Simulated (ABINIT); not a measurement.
Rb2NaYF6 (Fm-3m), treated twice.

```xyz
10
Lattice="0.0000 4.4475 4.4475 4.4475 0.0000 4.4475 4.4475 4.4475 0.0000" Properties=species:S:1:pos:R:3 pbc="T T T"
Rb    2.2237    2.2237    2.2237
Rb    6.6712    6.6712    6.6712
Na    4.4475    4.4475    4.4475
Y     0.0000    0.0000    0.0000
F     2.1704    4.4475    4.4475
F     4.4475    2.1704    4.4475
F     6.7246    4.4475    4.4475
F     4.4475    6.7246    4.4475
F     4.4475    4.4475    2.1704
F     4.4475    4.4475    6.7246
```

The cell and positions come from the Crystallography Open Database and are kept as given unless a step says otherwise.

The first (ABINIT, G0W0 on PBEsol, norm-conserving files, 2×2×2 mesh, 254 bands, screening to 130.6 eV, Godby-Needs plasmon pole) moved the gap on the mesh from 6.52 eV to 9.82 eV.

What gap does the second give (ABINIT, evGW on PBEsol, norm-conserving files, 2×2×2 mesh, 254 bands, screening to 130.6 eV, Godby-Needs plasmon pole, carried to self-consistency)?

11.17 eV, that is +1.35 eV from the first. Updating W too weakens the screening and widens the gap further.

The 2×2×2 mesh is coarse for this cell, which bears on the long-range parts of exchange and screening.

In the updated screening the q = 0 part is built from Kohn-Sham bands under a rigid shift, the other q from the quasiparticle levels.

Wall times in the study that this comes from, which may hold more runs than are used here (ABINIT, PBEsol, Rb2NaYF6, 10 atoms, cutoff 38 Ha), on shared hosts:

| run | k-mesh | bands | screening cutoff | frequencies | hardware | runs | wall time |
| --- | --- | --- | --- | --- | --- | --- | --- |
| SCF | 4×4×4 | – | – | – | 4 MPI ranks of Arm Neoverse V1 | 1 | 98 s |
| states at fixed density | 2×2×2 | 278 | – | – | 3 MPI ranks of Arm Neoverse V1 | 1 | 4.5 min |
| screening | 2×2×2 | 254 | 4.8 Ha | plasmon pole | 4 MPI ranks of Arm Neoverse V1 | 1 | 2.5 min |
| G0W0 self-energy | 2×2×2 | 254 | 4.8 Ha | plasmon pole | 4 MPI ranks of Arm Neoverse V1 | 1 | 31 s |
| screening, one cycle | 2×2×2 | 254 | 4.8 Ha | plasmon pole | 4 MPI ranks of Arm Neoverse V1 | 6 | 42 s to 1.9 min each |
| evGW self-energy, one cycle | 2×2×2 | 254 | 4.8 Ha | plasmon pole | 4 MPI ranks of Arm Neoverse V1 | 3 | 7.9 to 8 min each |

Each time is that of one step. Some steps read the files of earlier runs, which need not all be listed here.

[Paths, hosts, dates, memory and timing lines, banners, echoed tables and standing remarks are left out of the program output.]

[Logs are printed without paths, hosts, clocks, repeated set-up lines and the standing remarks that a program may print on its own settings, such as how far it seeks lower states.]

[Runs of the session that timed out or met a known fault of the program may be left out.]

[Hosts, paths, dates, database ids (printed as entryN), source tags and the programs' standing remarks are cut or masked in the printed files.]

[G0W0 gaps are taken among the corrected bands and points alone; a level outside them can change the order at an edge.]

[Where the unnamed code stands beside ABINIT at settings called matched, ABINIT's density can come from a denser mesh and the files from another edition; pairs whose starting gaps differed by over 0.03 eV were left out, so agreement reads better than it is.]
